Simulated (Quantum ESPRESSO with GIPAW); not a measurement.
# BaGaBO3F2: reducing one 19F shielding tensor by hand

A GIPAW calculation (PBEsol, plane-wave PAW, Quantum ESPRESSO with GIPAW in a patched development version; no macroscopic shape term) gives this shielding tensor, in ppm and Cartesian axes, for one F site of BaGaBO3F2 (atom 5; bound to GaBa3; site symmetry 3):

```
    194.19       -5.83        0.00
      5.83      194.19        0.00
      0.00        0.00      220.74
```

The cell is the P6_3/m form of a database entry, atoms relaxed, static and at 0 K, with no spin-orbit coupling beside its heavy atoms.

Reference lines, from the same functional and files: 19F: δ = (90.6 − σ) / 1.258, zero at CFCl3, fitted to 14 measured values, from BaF2, BaLiF3, CdF2, InF3, K3YF6, KF, LiF, MgF2 and NaF and others, with a scatter of 7.1 ppm r.m.s. (CaF2 and ScF3 fall off this line, as semilocal functionals put their cations' empty d or f shells too low, and are left out), on σ without the shape term. Kinds of site that fitted badly were split off after the misses were seen, so the scatter is that of the points kept.

**Task.** Find the isotropic shielding, the principal values, span and skew, and the reduced anisotropy and asymmetry, and turn them into shifts.

1. The isotropic value is a third of the trace: (194.19 + 194.19 + 220.74) / 3 = 203.0 ppm.

2. Line positions depend to first order on the symmetric part alone, (σ + σᵀ)/2. The antisymmetric part, at most 5.8 ppm here, drops out. Less the isotropic value, the symmetric part is

```
     -8.85        0.00        0.00
      0.00       -8.85        0.00
      0.00        0.00       17.70
```

3. For this traceless matrix D, let p = tr(D²)/6 = 78.32 and q = det(D)/2 = 693.2. With φ = arccos(q / p^(3/2)) / 3 = 0.00°, the eigenvalues are 2√p cos(φ + 120°·m): 17.7, -8.8 and -8.8. So σ11 = 194.2, σ22 = 194.2 and σ33 = 220.7 ppm.

4. Span Ω = σ33 − σ11 = 26.6 ppm. Skew κ = 3(σ_iso − σ22)/Ω = 1.00.

5. In the Haeberlen order, zz is the value farthest from σ_iso (220.7), yy the nearest (194.2). The reduced anisotropy is σ_zz − σ_iso = 17.7 ppm and η = (σ_yy − σ_xx)/(σ_zz − σ_iso) = 0.00. η = 0 and κ = ±1 follow from the axis through the site.

6. On the shift scale δ = (90.6 − σ) / 1.258: δ_iso = -89.4 ppm, δ11 = -82.4, δ22 = -82.4, δ33 = -103.5 ppm. From the shielding alone, a static powder pattern of a rigid site has its edges at δ11 and δ33 and its peak at δ22; dipolar couplings among these abundant spins would blur it. The line's scatter, 7.1 ppm, is the least error to expect on δ_iso. The slope was fitted to isotropic values, so its use on principal values is an assumption.

Measured cost of this study's runs, whether or not they are used above (PBEsol, BaGaBO3F2, 16 atoms, k-mesh 3×3×2, cutoff 70 Ry), all on 4 MPI ranks of Arm Neoverse V1, shared host:

| program | run | wall time |
| --- | --- | --- |
| Quantum ESPRESSO's pw.x | SCF | 4 min |
| Quantum ESPRESSO's gipaw.x | NMR shieldings | 28 min |

Each time is that of one step. Some steps read the files of earlier runs, which need not all be listed here.

[Banner, clock, file and message-heading lines were taken out of the pw.x and gipaw.x logs.]

[Logs are printed without paths, hosts, clocks, repeated set-up lines and the standing remarks that a program may print on its own settings, such as how far it seeks lower states.]

[Hosts, paths, dates, database ids (printed as entryN), source tags and the programs' standing remarks are cut or masked in the printed files.]

[This study's Quantum ESPRESSO runs used a patched development version (8.0dev).]
